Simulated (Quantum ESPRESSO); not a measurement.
# NaYS2: deformation potentials from strained cells

Aim: how do the band edges of NaYS2 move and split under small strains?

Calculated with Quantum ESPRESSO 7.5; DFT LDA, scalar-relativistic, plane waves, PseudoDojo norm-conserving pseudopotentials.

### 1. Starting point

The structure is trigonal, space group R-3m (No. 166). The conventional cell has a = 3.960 Å, b = 3.960 Å, c = 19.867 Å, α = 90.00°, β = 90.00°, γ = 120.00°. Na has 6 S at 2.91 Å nearest. Nearest to Y lie 6 S at 2.74 Å. Nearest to S lie 3 Y at 2.74 Å and 3 Na at 2.91 Å. Farther neighbours and most contacts between anions are not listed.

### 2. Ground state

The self-consistent density of the unstrained cell, on which its band runs build.

scf.in

```
 &control
    calculation='scf',
    prefix='x',
    outdir='./tmp',
    pseudo_dir='./pseudo',
    tprnfor=.true.,
    tstress=.true.,
 /
 &system
    ibrav=0,
    nat=4,
    ntyp=3,
    ecutwfc=88.0,
    occupations='fixed',
    nbnd=18,
 /
 &electrons
    conv_thr=1.0d-12,
    mixing_beta=0.7,
    electron_maxstep=100,
 /
ATOMIC_SPECIES
 Na     22.9898  Na.upf
 Y      88.9058  Y.upf
 S      32.0600  S.upf
CELL_PARAMETERS angstrom
     1.980199998    1.143269002    6.622333000
    -1.980199998    1.143269002    6.622333000
     0.000000000   -2.286538004    6.622333000
ATOMIC_POSITIONS crystal
 Na     0.000000000   0.000000000   0.000000000
 Y      0.500000000   0.500000000   0.500000000
 S      0.242600000   0.242600000   0.242600000
 S      0.757400000   0.757400000   0.757400000
K_POINTS automatic
 9 9 9 0 0 0
```

Command:

```console
> OMP_NUM_THREADS=1 mpirun -n 4 pw.x -nk 4 -in scf.in > scf.out
```

Log:

```text
Program PWSCF v.7.5

     This program is part of the open-source Quantum ESPRESSO suite
     for quantum simulation of materials; please cite
         "P. Giannozzi et al., J. Phys.:Condens. Matter 21 395502 (2009);
         "P. Giannozzi et al., J. Phys.:Condens. Matter 29 465901 (2017);
         "P. Giannozzi et al., J. Chem. Phys. 152 154105 (2020);
     in publications or presentations arising from this work. More details at

     Message from routine setup:
[...]
Total force =     0.009735     Total SCF correction =     0.000000

     Computing stress (Cartesian axis) and pressure

          total   stress  (Ry/bohr**3)                   (kbar)     P=      -31.36
  -0.00021729   0.00000000   0.00000000          -31.97        0.00        0.00
  -0.00000000  -0.00021729   0.00000000           -0.00      -31.97        0.00
  -0.00000000  -0.00000000  -0.00020503           -0.00       -0.00      -30.16

     Writing all to output data dir ./tmp/x.save/ :
     XML data file, charge density, pseudopotentials, collected wavefunctions

   JOB DONE.
[key lines of the parts left out:]
!    total energy              =    -217.73905770 Ry
convergence has been achieved in  13 iterations
```

Run time: 2.7 min. Hardware: 4 MPI ranks of Arm Neoverse V2, shared host; peak memory 0.18 GiB.

Numbers from this step:

- free energy: -2962.4908 eV
- energy per atom: -740.6227 eV
- volume per atom: 22.49 Å³
- pressure: -3.137 GPa
- gap on the ground-state mesh: 2.134 eV

At this level the gap is 2.13 eV on the k-mesh of the self-consistent run, which can miss the band edges.

### 3. Effective masses

The curvature is taken from levels at small steps around each extremum, in 13 directions and at two step lengths.

bands.in

```
 &control
  verbosity = 'high'
    calculation='bands',
    prefix='x',
    outdir='./tmp',
    pseudo_dir='./pseudo',
 /
 &system
  nbnd = 26
    ibrav=0,
    nat=4,
    ntyp=3,
    ecutwfc=88.0,
    occupations='fixed',
 /
 &electrons
  diago_full_acc = .true.
  diago_thr_init = 1.0d-9
    conv_thr=1.0d-12,
    mixing_beta=0.7,
    electron_maxstep=100,
 /
ATOMIC_SPECIES
 Na     22.9898  Na.upf
 Y      88.9058  Y.upf
 S      32.0600  S.upf
CELL_PARAMETERS angstrom
     1.980199998    1.143269002    6.622333000
    -1.980199998    1.143269002    6.622333000
     0.000000000   -2.286538004    6.622333000
ATOMIC_POSITIONS crystal
 Na     0.000000000   0.000000000   0.000000000
 Y      0.500000000   0.500000000   0.500000000
 S      0.242600000   0.242600000   0.242600000
 S      0.757400000   0.757400000   0.757400000
K_POINTS crystal
 106
   0.000000000 -0.500000000 -0.500000000 1
   0.012606345 -0.512606345 -0.500000000 1
   0.007278277 -0.492721723 -0.514556553 1
   0.042159081 -0.457840919 -0.457840919 1
   0.014060551 -0.503767513 -0.510293037 1
   0.003767513 -0.514060551 -0.489706963 1
   0.038725004 -0.479103060 -0.470189028 1
  -0.020896940 -0.538725004 -0.529810972 1
      [... 98 more points cut here ...]
```

Command:

```console
> OMP_NUM_THREADS=1 mpirun -n 4 pw.x -nk 4 -in bands.in > bands.out
```

Log:

```text
[banner, memory and clock lines left out]
Program PWSCF v.7.5

     Atomic positions and unit cell read from directory:
     ./tmp/x.save/

     Message from routine setup:
     using ibrav=0 with symmetry is DISCOURAGED, use correct ibrav instead

     G-vector sticks info

     bravais-lattice index     =            0
     lattice parameter (alat)  =      13.2394  a.u.
     unit-cell volume          =     607.0387 (a.u.)^3
     number of atoms/cell      =            4
     number of atomic types    =            3
     number of electrons       =        32.00
[...]
k = 0.9291 0.5107-0.3526 (  8475 PWs)   bands (ev):

[...]
14.1562  14.8407

          k = 0.8845 0.5553-0.3526 (  8477 PWs)   bands (ev):

[...]
14.1479  14.8467

          k = 0.8845 0.5107-0.3080 (  8468 PWs)   bands (ev):

[...]
14.1589  14.8118

     [... levels at further points cut ...]
          k = 0.0193-0.0193-0.0193 (  8463 PWs)   bands (ev):

[...]
-6.0131  -5.0549   2.1288   3.8699   3.8738   5.3396   5.4876   5.4944
     8.8519   8.8570   9.2757   9.3908  10.7660  11.2365  11.2542  14.2784
    14.2960  14.6500

     XML data file, pseudopotentials, collected wavefunctions
```

Run time: 1.7 min. Hardware: 4 MPI ranks; peak memory 0.1 GiB.

This step gave:

| Item | Value |
| --- | --- |
| gap | 2.104 eV |
| least direct gap at the extrema | 2.928 eV |

Principal masses from central differences at 0.008 and 0.03 1/Å; none where several bands meet, where no mass tensor could be fitted or where the gap at the point is too small for a parabola; 0.04 and 0.08 1/Å away from Γ, extrapolated to zero step, since the plane-wave count jumps with k. Band extrema:

```csv
band,point,k1,k2,k3,valleys in the zone,degeneracy,E - E_VBM (eV),direct gap there (eV),m1 (m_e),m2 (m_e),m3 (m_e),DOS mass of one valley (m_e),conductivity mass (m_e),non-parabolicity (1/eV)
conduction,F,0,-0.5,0.5,3,1,2.104,2.928,0.329,0.478,1.94,0.673,0.531,-
valence,Γ,0,0,0,1,2,0,3.355,-,-,-,-,-,-
```

The refined gap is 2.104 eV, 30 meV under the value on the ground-state mesh, which misses an extremum.

### 4. Ground state of the strained cell: uniform, +1 %

Uniform scaling of the cell gives the volume potentials and the stiffness against it.

The cell differs from the one that the last finished run ended in (a 7.006 → 7.076 Å, b 7.006 → 7.076 Å, c 7.006 → 7.076 Å).

relax.in

```
 &control
    calculation='relax',
    prefix='x',
    outdir='./tmp',
    pseudo_dir='./pseudo',
    tprnfor=.true.,
    tstress=.true.,
    forc_conv_thr=1.5d-04,
    etot_conv_thr=1.0d-06,
    nstep=40,
 /
 &system
    ibrav=0,
    nat=4,
    ntyp=3,
    ecutwfc=88.0,
    occupations='fixed',
    nbnd=18,
 /
 &electrons
    conv_thr=1.0d-10,
    mixing_beta=0.7,
    electron_maxstep=100,
 /
 &ions
 /
ATOMIC_SPECIES
 Na     22.9898  Na.upf
 Y      88.9058  Y.upf
 S      32.0600  S.upf
CELL_PARAMETERS angstrom
     2.000001998    1.154701692    6.688556330
    -2.000001998    1.154701692    6.688556330
     0.000000000   -2.309403384    6.688556330
ATOMIC_POSITIONS crystal
 Na     0.000000000   0.000000000   0.000000000
 Y      0.500000000   0.500000000   0.500000000
 S      0.242600000   0.242600000   0.242600000
 S      0.757400000   0.757400000   0.757400000
K_POINTS automatic
 6 6 6 0 0 0
```

Command:

```console
> OMP_NUM_THREADS=1 mpirun -n 4 pw.x -nk 4 -in relax.in > relax.out
```

Log:

```text
[banner, memory and clock lines left out]
Program PWSCF v.7.5

     Message from routine setup:
     using ibrav=0 with symmetry is DISCOURAGED, use correct ibrav instead

     G-vector sticks info

     bravais-lattice index     =            0
     lattice parameter (alat)  =      13.3717  a.u.
     unit-cell volume          =     625.4325 (a.u.)^3
     number of atoms/cell      =            4
     number of atomic types    =            3
     number of electrons       =        32.00
[...]
bfgs converged in   6 scf cycles and   5 bfgs steps
     (criteria: energy <  1.0E-06 Ry, force <  1.5E-04 Ry/Bohr)

     End of BFGS Geometry Optimization

     Final energy             =    -217.7351284264 Ry

     File ./tmp/x.bfgs deleted, as requested
Begin final coordinates

ATOMIC_POSITIONS (crystal)
[...]
S                0.2403590911        0.2403590911        0.2403590911
S                0.7596409089        0.7596409089        0.7596409089
End final coordinates

     XML data file, charge density, pseudopotentials, collected wavefunctions
[key lines of the parts left out:]
!    total energy              =    -217.73512843 Ry
convergence has been achieved in   8 iterations
```

The job ended after 4.3 min (4 MPI ranks; peak memory 0.18 GiB).

Relaxation path:

```csv
step,energy less that of the first step (eV),largest force (eV/Å)
1,0.0000,0.3465
2,-0.0046,0.2921
3,-0.0087,0.2320
4,-0.0131,0.1414
5,-0.0156,0.0045
6,-0.0156,0.0000
```

The atoms that moved most (Å):

```csv
atom,dx,dy,dz,length
S3,0.000,0.000,-0.045,0.045
S4,0.000,0.000,0.045,0.045
```

The relaxation ends 3.9 meV an atom lower, with a largest force of 4.1e-5 eV/Å.

### 5. Strained cell: uniform, +1 %

The levels at the band extrema in this cell.

bands.in

```
 &control
  verbosity = 'high'
    calculation='bands',
    prefix='x',
    outdir='./tmp',
    pseudo_dir='./pseudo',
 /
 &system
  nbnd = 24
    ibrav=0,
    nat=4,
    ntyp=3,
    ecutwfc=88.0,
    occupations='fixed',
 /
 &electrons
  diago_full_acc = .true.
  diago_thr_init = 1.0d-9
    conv_thr=1.0d-10,
    mixing_beta=0.7,
    electron_maxstep=100,
 /
 ATOMIC_SPECIES
 Na     22.9898  Na.upf
 Y      88.9058  Y.upf
 S      32.0600  S.upf
CELL_PARAMETERS angstrom
     2.000001998    1.154701692    6.688556330
    -2.000001998    1.154701692    6.688556330
     0.000000000   -2.309403384    6.688556330
ATOMIC_POSITIONS crystal
 Na     0.000000000   0.000000000   0.000000000
 Y      0.500000000   0.500000000   0.500000000
 S      0.240359091   0.240359091   0.240359091
 S      0.759640909   0.759640909   0.759640909
K_POINTS crystal
 4
   0.000000000  0.500000000  0.500000000 1
   0.500000000  0.000000000  0.500000000 1
   0.500000000  0.500000000  0.000000000 1
   0.000000000  0.000000000  0.000000000 1
```

Command:

```console
> OMP_NUM_THREADS=1 mpirun -n 4 pw.x -nk 4 -in bands.in > bands.out
```

Log:

```text
[banner, memory and clock lines left out]
Program PWSCF v.7.5

     Atomic positions and unit cell read from directory:
     ./tmp/x.save/

     Message from routine setup:
     using ibrav=0 with symmetry is DISCOURAGED, use correct ibrav instead

     G-vector sticks info

     bravais-lattice index     =            0
     lattice parameter (alat)  =      13.3717  a.u.
     unit-cell volume          =     625.4325 (a.u.)^3
     number of atoms/cell      =            4
     number of atomic types    =            3
     number of electrons       =        32.00
[...]
-44.7444 -36.0593 -17.2635 -17.2507 -17.2473 -16.2702 -16.1412 -16.0878
    -5.6013  -5.2943   1.8455   2.9160   3.7443   3.9734   4.3691   4.3705
     7.4150  10.0674  10.2116  10.3111  10.8171  11.7259  12.4936  13.3961

          k = 0.8845-0.5107 0.3526 (  8732 PWs)   bands (ev):

[...]
k = 0.0000 1.0213 0.3526 (  8732 PWs)   bands (ev):

[...]
k = 0.0000 0.0000 0.0000 (  8719 PWs)   bands (ev):

[...]
-6.2547  -5.3096   1.9307   3.5319   3.5319   5.0317   5.1873   5.1873
     8.5471   8.5471   8.8825   9.0660  10.4618  11.0197  11.0197  13.9292

     XML data file, pseudopotentials, collected wavefunctions
```

Wall time 4.8 s (4 MPI ranks); peak memory 0.18 GiB.

From the highest filled level of the list; bands 1 to 16 are filled. Levels at the listed points:

```csv
k1,k2,k3,band 14 (eV),band 15 (eV),band 16 (eV),band 17 (eV),band 18 (eV),band 19 (eV)
0,0.5,0.5,-1.214,-0.8181,-0.8168,2.228,4.88,5.024
0.5,0,0.5,-1.214,-0.8181,-0.8168,2.228,4.88,5.024
0.5,0.5,0,-1.214,-0.8181,-0.8168,2.228,4.88,5.024
0,0,0,-0.1556,0,0,3.36,3.36,3.695
```

### 6. Ground state of the strained cell: uniform, -1 %

The opposite sign, so that central differences cancel the even orders.

The cell differs from the one that the last finished run ended in (a 7.076 → 6.936 Å, b 7.076 → 6.936 Å, c 7.076 → 6.936 Å).

relax.in, as its differences from that of step 4:

```diff
@@ -31,5 +31,5 @@
 CELL_PARAMETERS angstrom
-     2.000001998    1.154701692    6.688556330
-    -2.000001998    1.154701692    6.688556330
-     0.000000000   -2.309403384    6.688556330
+     1.960397998    1.131836312    6.556109670
+    -1.960397998    1.131836312    6.556109670
+     0.000000000   -2.263672624    6.556109670
 ATOMIC_POSITIONS crystal
```

Command:

```console
> OMP_NUM_THREADS=1 mpirun -n 4 pw.x -nk 4 -in relax.in > relax.out
```

Log:

```text
[banner, memory and clock lines left out]
Program PWSCF v.7.5

     Message from routine setup:
     using ibrav=0 with symmetry is DISCOURAGED, use correct ibrav instead

     G-vector sticks info

     bravais-lattice index     =            0
     lattice parameter (alat)  =      13.1070  a.u.
     unit-cell volume          =     589.0090 (a.u.)^3
     number of atoms/cell      =            4
     number of atomic types    =            3
     number of electrons       =        32.00
[...]
bfgs converged in   4 scf cycles and   3 bfgs steps
     (criteria: energy <  1.0E-06 Ry, force <  1.5E-04 Ry/Bohr)

     End of BFGS Geometry Optimization

     Final energy             =    -217.7416364243 Ry

     File ./tmp/x.bfgs deleted, as requested
Begin final coordinates

ATOMIC_POSITIONS (crystal)
[...]
S                0.2426265447        0.2426265447        0.2426265447
S                0.7573734553        0.7573734553        0.7573734553
End final coordinates

     XML data file, charge density, pseudopotentials, collected wavefunctions
[key lines of the parts left out:]
!    total energy              =    -217.74163642 Ry
convergence has been achieved in   8 iterations
```

Wall time 2.2 min (4 MPI ranks); peak memory 0.18 GiB.

Hardly anything moved in the relaxation; the energy changed by under 0.2 meV an atom.

### 7. Strained cell: uniform, -1 %

bands.in, as its differences from that of step 5:

```diff
@@ -27,5 +27,5 @@
 CELL_PARAMETERS angstrom
-     2.000001998    1.154701692    6.688556330
-    -2.000001998    1.154701692    6.688556330
-     0.000000000   -2.309403384    6.688556330
+     1.960397998    1.131836312    6.556109670
+    -1.960397998    1.131836312    6.556109670
+     0.000000000   -2.263672624    6.556109670
 ATOMIC_POSITIONS crystal
@@ -33,4 +33,4 @@
  Y      0.500000000   0.500000000   0.500000000
- S      0.240359091   0.240359091   0.240359091
- S      0.759640909   0.759640909   0.759640909
+ S      0.242626545   0.242626545   0.242626545
+ S      0.757373455   0.757373455   0.757373455
 K_POINTS crystal
```

Command:

```console
> OMP_NUM_THREADS=1 mpirun -n 4 pw.x -nk 4 -in bands.in > bands.out
```

Log:

```text
[banner, memory and clock lines left out]
Program PWSCF v.7.5

     Atomic positions and unit cell read from directory:
     ./tmp/x.save/

     Message from routine setup:
     using ibrav=0 with symmetry is DISCOURAGED, use correct ibrav instead

     G-vector sticks info

     bravais-lattice index     =            0
     lattice parameter (alat)  =      13.1070  a.u.
     unit-cell volume          =     589.0090 (a.u.)^3
     number of atoms/cell      =            4
     number of atomic types    =            3
     number of electrons       =        32.00
[...]
-43.9548 -35.3109 -16.4860 -16.4704 -16.4684 -15.5894 -15.4144 -15.3643
    -5.0895  -4.7273   2.2782   3.4080   4.2914   4.4727   4.9191   4.9789
     7.8820  10.9339  11.0025  11.1331  11.5910  12.4912  13.4677  14.2441

          k = 0.8845-0.5107 0.3526 (  8230 PWs)   bands (ev):

[...]
k = 0.0000 1.0213 0.3526 (  8230 PWs)   bands (ev):

[...]
k = 0.0000 0.0000 0.0000 (  8233 PWs)   bands (ev):

[...]
-5.7995  -4.7656   2.3269   4.1219   4.1219   5.6499   5.8212   5.8212
     9.1881   9.1881   9.6285   9.8731  11.1575  11.6555  11.6555  14.6899

     XML data file, pseudopotentials, collected wavefunctions
```

Run time: 4.3 s. Hardware: 4 MPI ranks; peak memory 0.18 GiB.

From the highest filled level of the list; bands 1 to 16 are filled. Levels at the listed points:

```csv
k1,k2,k3,band 14 (eV),band 15 (eV),band 16 (eV),band 17 (eV),band 18 (eV),band 19 (eV)
0,0.5,0.5,-1.349,-0.9022,-0.8423,2.061,5.113,5.181
0.5,0,0.5,-1.349,-0.9022,-0.8423,2.061,5.113,5.181
0.5,0.5,0,-1.349,-0.9022,-0.8423,2.061,5.113,5.181
0,0,0,-0.1714,0,0,3.367,3.367,3.807
```

### 8. Ground state of the strained cell: along z, +1 %

A stretch along z gives the potentials and stresses for that axis.

The cell differs from the one that the last finished run ended in (a 6.936 → 7.069 Å, b 6.936 → 7.069 Å, c 6.936 → 7.069 Å, α 32.8 → 32.5°, β 32.8 → 32.5°, γ 32.8 → 32.5°).

relax.in, as its differences from that of step 6:

```diff
@@ -31,5 +31,5 @@
 CELL_PARAMETERS angstrom
-     1.960397998    1.131836312    6.556109670
-    -1.960397998    1.131836312    6.556109670
-     0.000000000   -2.263672624    6.556109670
+     1.980199998    1.143269002    6.688556330
+    -1.980199998    1.143269002    6.688556330
+     0.000000000   -2.286538004    6.688556330
 ATOMIC_POSITIONS crystal
```

Command:

```console
> OMP_NUM_THREADS=1 mpirun -n 4 pw.x -nk 4 -in relax.in > relax.out
```

Log:

```text
[banner, memory and clock lines left out]
Program PWSCF v.7.5

     Message from routine setup:
     using ibrav=0 with symmetry is DISCOURAGED, use correct ibrav instead

     G-vector sticks info

     bravais-lattice index     =            0
     lattice parameter (alat)  =      13.3577  a.u.
     unit-cell volume          =     613.1090 (a.u.)^3
     number of atoms/cell      =            4
     number of atomic types    =            3
     number of electrons       =        32.00
[...]
bfgs converged in   6 scf cycles and   5 bfgs steps
     (criteria: energy <  1.0E-06 Ry, force <  1.5E-04 Ry/Bohr)

     End of BFGS Geometry Optimization

     Final energy             =    -217.7380836440 Ry

     File ./tmp/x.bfgs deleted, as requested
Begin final coordinates

ATOMIC_POSITIONS (crystal)
[...]
S                0.2410287906        0.2410287906        0.2410287906
S                0.7589712094        0.7589712094        0.7589712094
End final coordinates

     XML data file, charge density, pseudopotentials, collected wavefunctions
[key lines of the parts left out:]
!    total energy              =    -217.73808364 Ry
convergence has been achieved in   7 iterations
```

Elapsed: 4.1 min, on 4 MPI ranks; peak memory 0.18 GiB; 16 min of CPU time.

Step by step:

```csv
step,energy less that of the first step (eV),largest force (eV/Å)
1,0.0000,0.2548
2,-0.0025,0.2127
3,-0.0046,0.1662
4,-0.0069,0.0964
5,-0.0081,0.0006
6,-0.0081,0.0000
```

The atoms that moved most (Å):

```csv
atom,dx,dy,dz,length
S3,0.000,0.000,-0.032,0.032
S4,0.000,0.000,0.032,0.032
```

Final coordinates:

```
Na Y S
1.0
     1.98020    1.14327    6.68856
    -1.98020    1.14327    6.68856
     0.00000   -2.28654    6.68856
Na Y S
1 1 2
Direct
  0.00000 0.00000 0.00000
  0.50000 0.50000 0.50000
  0.24103 0.24103 0.24103
  0.75897 0.75897 0.75897
```

First to last step the energy falls by 0.008 eV; the largest move, 0.032 Å, is that of S3 and 1 other atom alike.

[end of part 1 of 2]

[Launcher and loader lines and one remark on files are left out of these logs.]

[Logs are printed without paths, hosts, clocks, repeated set-up lines and the standing remarks that a program may print on its own settings, such as how far it seeks lower states.]

[Hosts, paths, dates, database ids (printed as entryN), source tags and the programs' standing remarks are cut or masked in the printed files.]
